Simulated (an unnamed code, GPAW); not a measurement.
# Optical response of ZnH2S2 (model structure), part 3 of 3

Aim: the dielectric function of ZnH2S2 (model structure), and the optical constants that follow from it. The structure is a model built here, which may or may not match a known phase. It was built so: All Cd replaced by Zn and O replaced by S in the P-3m1 structure of CdH2O2. The cell is first relaxed with the unnamed code.

GPAW 26.7.0; DFT, PBE, plane-wave PAW (GPAW data sets), scalar-relativistic, RPA, optical limit.

So far. Step 3 (Ground state): There is a gap, 2.23 eV on this mesh (points off the mesh can give less), so no carriers' term is needed.

### Step 5. Dielectric function, RPA

Transitions between filled and empty bands, summed over the zone, give the optical response, so mesh, band count and broadening shape it.

The induced potential is part of this response.

This step: DFT, PBE, plane-wave PAW (GPAW data sets), scalar-relativistic, RPA, optical limit (GPAW 26.7.0).

Input file df.py:

```python
from gpaw.response.df import DielectricFunction

df = DielectricFunction('full.gpw', frequencies={'type': 'nonlinear', 'domega0': 0.03, 'omega2': 8},
                        ecut=50,
                        eta=0.1,
                        nbands=42,
                        txt='df.txt')
for direction in ['x', 'z']:
    df.get_dielectric_function(xc='RPA', direction=direction, filename=f'df_{direction}.csv')
```

On the command line:

```console
> OMP_NUM_THREADS=1 python df.py
```

Numbers of over 12 decimals in the logs are rounded to 6 here.

The log of the run:

```text
Using integrator: PointIntegrator
NonLinearFrequencyDescriptor(from 0.000 to 40.525 eV, 437 points)
Nonperiodic BCs:  [False False False]
Using integrator: PointIntegrator
NonLinearFrequencyDescriptor(from 0.000 to 40.525 eV, 437 points)
Nonperiodic BCs:  [False False False]

Calculating chi0 body with:
    Ground state adapter containing:
    Number of spins: 1
    Number of kpoints: 864
    Number of irreducible kpoints: 242
    Number of completely occupied states: 13
    Number of partially occupied states: 13

    Linear response parametrization:
    q_c: [0.0, 0.0, 0.0]
    Number of frequency points: 437
    Planewave cutoff: 50.0
    Number of bands: 42
    Number of planewaves: 67
    Broadening (eta): 0.1

Integrating chi0 body.

Symmetries of q_c:
    Direct symmetries (Uq -> q): 4
    Indirect symmetries (TUq -> q): 0
In total 4 allowed symmetries.

242 groups of equivalent kpoints. 71.990741% reduction.

Integral kind: spectral function

Calculating chi0 optical extensions with:
    Ground state adapter containing:
    Number of spins: 1
    Number of kpoints: 864
    Number of irreducible kpoints: 242
    Number of completely occupied states: 13
    Number of partially occupied states: 13

    Linear response parametrization:
    Number of frequency points: 437
    Planewave cutoff: 50.0
    Number of bands: 42
    Number of planewaves: 67
    Broadening (eta): 0.1
Integrating chi0 head and wings.

Symmetries of q_c:
    Direct symmetries (Uq -> q): 4
    Indirect symmetries (TUq -> q): 0
In total 4 allowed symmetries.

242 groups of equivalent kpoints. 71.990741% reduction.

Integral kind: spectral function wings
```

This step gave:

* electronic dielectric constant ε∞, mean over x, y and z (by symmetry where fewer were run): 4.220
* main peak of Im epsilon, first axis: 5.180 eV

Some rows of df_x.csv (energy; Re and Im without local fields; Re and Im with them):

```text
0.000000, 5.105856, 0.000000, 4.597834, 0.000000
0.555532, 5.148190, 0.015516, 4.635948, 0.013981
1.143969, 5.295285, 0.035662, 4.768833, 0.032309
1.768324, 5.613002, 0.070294, 5.058418, 0.064507
2.431988, 6.346150, 0.188056, 5.742219, 0.178887
3.138794, 6.849231, 1.239080, 6.134536, 1.252169
3.893091, 8.176221, 3.051716, 7.152313, 2.928743
4.699832, 6.590102, 6.363078, 5.138710, 5.849576
5.564682, 1.329655, 5.563131, 0.991301, 5.097009
6.494155, 2.215567, 5.423790, 1.787962, 4.093369
7.495775, -0.878263, 4.689478, -0.418404, 4.339139
8.578281, -0.063349, 3.570475, 0.034116, 2.943504
9.751884, -0.355016, 2.986382, 0.031407, 2.314083
11.028587, -0.479632, 1.971266, -0.174903, 1.647234
12.422601, -0.030477, 1.687927, 0.250808, 1.210002
13.950874, -0.656536, 1.017238, -0.200286, 1.068800
15.633783, -0.197412, 0.655012, 0.082711, 0.679795
17.496047, 0.008124, 0.518221, 0.352983, 0.549966
19.567954, 0.212925, 0.319844, 0.412775, 0.380960
21.887015, 0.360750, 0.188454, 0.484074, 0.327776
```

Values under the direct gap are tails of Lorentzian lines. The Im ε by photon energy; read off at these points:

| photon energy (eV) | E ∥ x | E ∥ z |
| --- | --- | --- |
| 0.00 | 0 | 0 |
| 0.50 | 0.0125 | 0.00434 |
| 1.00 | 0.0272 | 0.00905 |
| 1.50 | 0.0479 | 0.0146 |
| 2.00 | 0.0854 | 0.0217 |
| 2.50 | 0.216 | 0.0324 |
| 3.00 | 1.29 | 0.0573 |
| 3.50 | 2.21 | 0.189 |
| 4.00 | 3.54 | 0.276 |
| 4.50 | 5.58 | 0.763 |
| 4.61 | 6.30 | 0.706 |
| 5.00 | 6.74 | 1.30 |
| 5.17 | 7.92 | 2.40 |
| 5.50 | 5.50 | 3.09 |
| 6.00 | 3.98 | 3.79 |
| 6.50 | 4.08 | 4.29 |
| 7.00 | 4.66 | 2.85 |
| 7.38 | 4.86 | 3.43 |
| 7.50 | 4.30 | 3.53 |
| 8.00 | 3.27 | 4.25 |
| 8.33 | 3.14 | 4.89 |
| 8.50 | 3.07 | 4.64 |
| 9.00 | 2.71 | 3.63 |
| 9.50 | 2.72 | 2.45 |
| 10.00 | 2.38 | 2.84 |
| 10.50 | 1.99 | 2.84 |
| 11.00 | 1.66 | 3.19 |
| 11.50 | 1.44 | 2.87 |
| 12.00 | 1.33 | 3.03 |
| 12.50 | 1.21 | 3.14 |
| 13.00 | 1.72 | 2.22 |
| 13.50 | 1.46 | 1.90 |
| 14.00 | 1.05 | 1.55 |
| 14.50 | 0.879 | 1.23 |
| 15.00 | 0.781 | 0.942 |
| 15.50 | 0.702 | 0.989 |
| 16.00 | 0.572 | 0.840 |
| 16.50 | 0.569 | 0.759 |
| 17.00 | 0.626 | 0.642 |
| 17.50 | 0.550 | 0.522 |
| 18.00 | 0.522 | 0.542 |
| 18.50 | 0.568 | 0.583 |
| 19.00 | 0.470 | 0.545 |
| 19.50 | 0.379 | 0.397 |
| 20.00 | 0.385 | 0.361 |
| 20.50 | 0.395 | 0.349 |
| 21.00 | 0.393 | 0.321 |
| 21.50 | 0.349 | 0.292 |
| 22.00 | 0.321 | 0.293 |
| 22.50 | 0.311 | 0.292 |

Table of Re ε by photon energy:

| photon energy (eV) | E ∥ x | E ∥ z |
| --- | --- | --- |
| 0 | 4.60 | 3.46 |
| 1 | 4.73 | 3.51 |
| 2 | 5.23 | 3.66 |
| 3 | 6.47 | 4.00 |
| 4 | 6.87 | 4.56 |
| 5 | 5.07 | 6.11 |
| 6 | 1.82 | 4.69 |
| 7 | 1.24 | 3.24 |
| 8 | 0.512 | 2.98 |
| 9 | 0.310 | 0.244 |
| 10 | -0.204 | 1.18 |
| 11 | -0.168 | 0.618 |
| 12 | 0.0514 | 0.450 |
| 13 | 0.184 | -0.584 |
| 14 | -0.190 | -0.683 |
| 15 | -0.00872 | -0.276 |
| 16 | 0.151 | -0.191 |
| 17 | 0.271 | -0.104 |
| 18 | 0.343 | 0.0957 |
| 19 | 0.299 | 0.0644 |
| 20 | 0.415 | 0.222 |
| 21 | 0.463 | 0.308 |
| 22 | 0.493 | 0.383 |

The reflectivity at normal incidence has structure finer than the step of the table below, so its rows give means over 0.5 eV, whole bins alone (the curve runs from 0 to 22.6 eV). Peaks (eV: height): E ∥ x 5.27: 33.2, 7.50: 31.2, 9.55: 25.6, 13.69: 23.1; E ∥ z 6.49: 21.2, 8.77: 25.2, 14.13: 31.7, 15.83: 25.3, 19.09: 17.5.

Reflectivity at normal incidence against photon energy; means over each step:

| photon energy (eV) | E ∥ x (%) | E ∥ z (%) |
| --- | --- | --- |
| 0.5 | 13.4 | 9.11 |
| 1.0 | 13.7 | 9.24 |
| 1.5 | 14.3 | 9.47 |
| 2.0 | 15.4 | 9.82 |
| 2.5 | 17.4 | 10.3 |
| 3.0 | 19.1 | 11.1 |
| 3.5 | 21.1 | 12.1 |
| 4.0 | 23.0 | 13.3 |
| 4.5 | 26.5 | 14.9 |
| 5.0 | 29.4 | 18.4 |
| 5.5 | 28.8 | 19.3 |
| 6.0 | 21.1 | 20.4 |
| 6.5 | 21.7 | 19.8 |
| 7.0 | 25.0 | 15.7 |
| 7.5 | 28.2 | 18.3 |
| 8.0 | 22.3 | 21.1 |
| 8.5 | 23.2 | 24.4 |
| 9.0 | 21.0 | 23.9 |
| 9.5 | 23.6 | 16.0 |
| 10.0 | 22.9 | 16.1 |
| 10.5 | 23.7 | 16.5 |
| 11.0 | 21.0 | 20.2 |
| 11.5 | 18.4 | 20.1 |
| 12.0 | 16.6 | 20.6 |
| 12.5 | 12.3 | 27.6 |
| 13.0 | 15.9 | 29.0 |
| 13.5 | 21.5 | 29.1 |
| 14.0 | 21.9 | 30.7 |
| 14.5 | 18.3 | 29.3 |
| 15.0 | 17.9 | 25.7 |
| 15.5 | 15.5 | 23.1 |
| 16.0 | 13.1 | 23.5 |
| 16.5 | 9.58 | 22.8 |
| 17.0 | 9.49 | 21.8 |
| 17.5 | 7.99 | 18.2 |
| 18.0 | 7.61 | 14.6 |
| 18.5 | 7.89 | 12.1 |
| 19.0 | 8.34 | 16.0 |
| 19.5 | 6.17 | 13.8 |
| 20.0 | 5.36 | 11.1 |
| 20.5 | 4.48 | 9.31 |
| 21.0 | 4.71 | 8.21 |
| 21.5 | 4.46 | 6.98 |
| 22.0 | 3.85 | 5.91 |

The refractive index n and extinction k by photon energy:

| photon energy (eV) | n, E ∥ x | k, E ∥ x | n, E ∥ z | k, E ∥ z |
| --- | --- | --- | --- | --- |
| 0 | 2.14 | 0 | 1.86 | 0 |
| 1 | 2.17 | 0.00626 | 1.87 | 0.00241 |
| 2 | 2.29 | 0.0187 | 1.91 | 0.00568 |
| 3 | 2.56 | 0.251 | 2.00 | 0.0143 |
| 4 | 2.70 | 0.655 | 2.14 | 0.0645 |
| 5 | 2.60 | 1.30 | 2.49 | 0.261 |
| 6 | 1.76 | 1.13 | 2.31 | 0.819 |
| 7 | 1.74 | 1.34 | 1.94 | 0.733 |
| 8 | 1.38 | 1.18 | 2.02 | 1.05 |
| 9 | 1.23 | 1.10 | 1.39 | 1.30 |
| 10 | 1.04 | 1.14 | 1.46 | 0.974 |
| 11 | 0.867 | 0.959 | 1.39 | 1.15 |
| 12 | 0.831 | 0.799 | 1.33 | 1.14 |
| 13 | 0.979 | 0.880 | 0.924 | 1.20 |
| 14 | 0.661 | 0.791 | 0.712 | 1.09 |
| 15 | 0.621 | 0.628 | 0.594 | 0.793 |
| 16 | 0.609 | 0.470 | 0.579 | 0.725 |
| 17 | 0.690 | 0.454 | 0.523 | 0.614 |
| 18 | 0.696 | 0.375 | 0.568 | 0.477 |
| 19 | 0.654 | 0.359 | 0.553 | 0.492 |
| 20 | 0.700 | 0.275 | 0.568 | 0.318 |
| 21 | 0.732 | 0.268 | 0.613 | 0.262 |
| 22 | 0.735 | 0.218 | 0.657 | 0.223 |

The loss function −Im 1/ε at q → 0 has structure finer than the step of the table below, so its rows give means over 1 eV, whole bins alone (the curve runs from 0 to 22.6 eV). Peaks (eV: height): E ∥ x 12.3: 0.802, 16.0: 1.64, 17.2: 1.51, 19.1: 1.55; E ∥ z 17.5: 1.91, 19.3: 2.24.

Values under the direct gap are tails of Lorentzian lines. Loss function −Im 1/ε at q → 0 against energy loss; means over each step:

| energy loss (eV) | E ∥ x | E ∥ z |
| --- | --- | --- |
| 1 | 0.00124 | 7.4e-4 |
| 2 | 0.00340 | 0.00165 |
| 3 | 0.0248 | 0.00469 |
| 4 | 0.0562 | 0.0167 |
| 5 | 0.109 | 0.0447 |
| 6 | 0.203 | 0.110 |
| 7 | 0.200 | 0.164 |
| 8 | 0.305 | 0.164 |
| 9 | 0.356 | 0.287 |
| 10 | 0.435 | 0.311 |
| 11 | 0.605 | 0.303 |
| 12 | 0.745 | 0.328 |
| 13 | 0.628 | 0.402 |
| 14 | 0.924 | 0.567 |
| 15 | 1.26 | 0.873 |
| 16 | 1.52 | 1.09 |
| 17 | 1.37 | 1.54 |
| 18 | 1.28 | 1.76 |
| 19 | 1.43 | 1.86 |
| 20 | 1.14 | 1.96 |
| 21 | 1.06 | 1.62 |
| 22 | 0.934 | 1.27 |

At chosen wavelengths:

| wavelength (nm) | n x | k x | R (%) x | 1/α x | n z | k z | R (%) z | 1/α z |
| --- | --- | --- | --- | --- | --- | --- | --- | --- |
| 800 | 2.22 | 0.011 | 14.4 | 5.6 µm | 1.89 | 0.004 | 9.5 | 16 µm |
| 633 | 2.28 | 0.018 | 15.2 | 2.8 µm | 1.91 | 0.006 | 9.8 | 9.1 µm |
| 532 | 2.36 | 0.030 | 16.4 | 1.4 µm | 1.93 | 0.007 | 10.1 | 5.8 µm |
| 450 | 2.53 | 0.155 | 19.0 | 231 nm | 1.97 | 0.010 | 10.7 | 3.4 µm |
| 365 | 2.66 | 0.345 | 21.3 | 84 nm | 2.05 | 0.039 | 11.9 | 754 nm |
| 308 | 2.68 | 0.672 | 23.4 | 36 nm | 2.14 | 0.063 | 13.3 | 390 nm |
| 248 | 2.60 | 1.295 | 28.9 | 15 nm | 2.49 | 0.260 | 18.6 | 76 nm |

Below the direct gap, k and the depth come from the tails of the Lorentzian lines, not from transitions.

Rows near the edge hang on the gap, which this functional as a rule makes too small, and phonon-assisted absorption is left out.

At 1064 nm the birefringence n(z) − n(x) is -0.308: the crystal is uniaxial negative at this level.

### Step 6. Summary of results

* electronic dielectric constant ε∞, mean over x, y and z (by symmetry where fewer were run) (RPA): 4.22
* main peak of Im epsilon, first axis: 5.18 eV

What this shows: At this level (PBE, RPA) ZnH2S2 has a mean ε∞ = 4.22 and n = 2.16 at 1550 nm (E ∥ x), and Im ε peaks at 5.2 eV (E ∥ x). The cell grew by 9.9 % in volume. On the mesh the gap is 2.23 eV and the least direct gap 2.65 eV, so on this mesh the band edges lie at different points. Local fields change the static value along x from 5.11 to 4.60 (-10 %). Distinct maxima of Im ε, read by a parabola through the highest points, lie at 4.60 eV (6.3), 5.18 eV (7.9), 7.37 eV (4.9) and 8.12 eV (3.4) for E ∥ x. The static values by axis are 4.60 (x), 3.46 (z). At 1064 nm the birefringence n(z) − n(x) is -0.308: the crystal is uniaxial negative at this level. Excitons and phonon-assisted transitions are missing; PBE gaps are as a rule too small, which pulls the onset down and ε∞ up. The sum runs over mesh points, so small or evenly spaced maxima can still be ripples of the mesh. The curves end at 23 eV, about where the summed bands run out. In this version of GPAW the matrix elements of the optical limit are incomplete, which can lower ε − 1 by up to a tenth where first-row anions or d states rule, and shift it by more in d metals.

[Machine, clock and banner lines and Python warnings are left out of the logs.]

[Logs are printed without paths, hosts, clocks, repeated set-up lines and the standing remarks that a program may print on its own settings, such as how far it seeks lower states.]

[Hosts, paths, dates, database ids (printed as entryN), source tags and the programs' standing remarks are cut or masked in the printed files.]
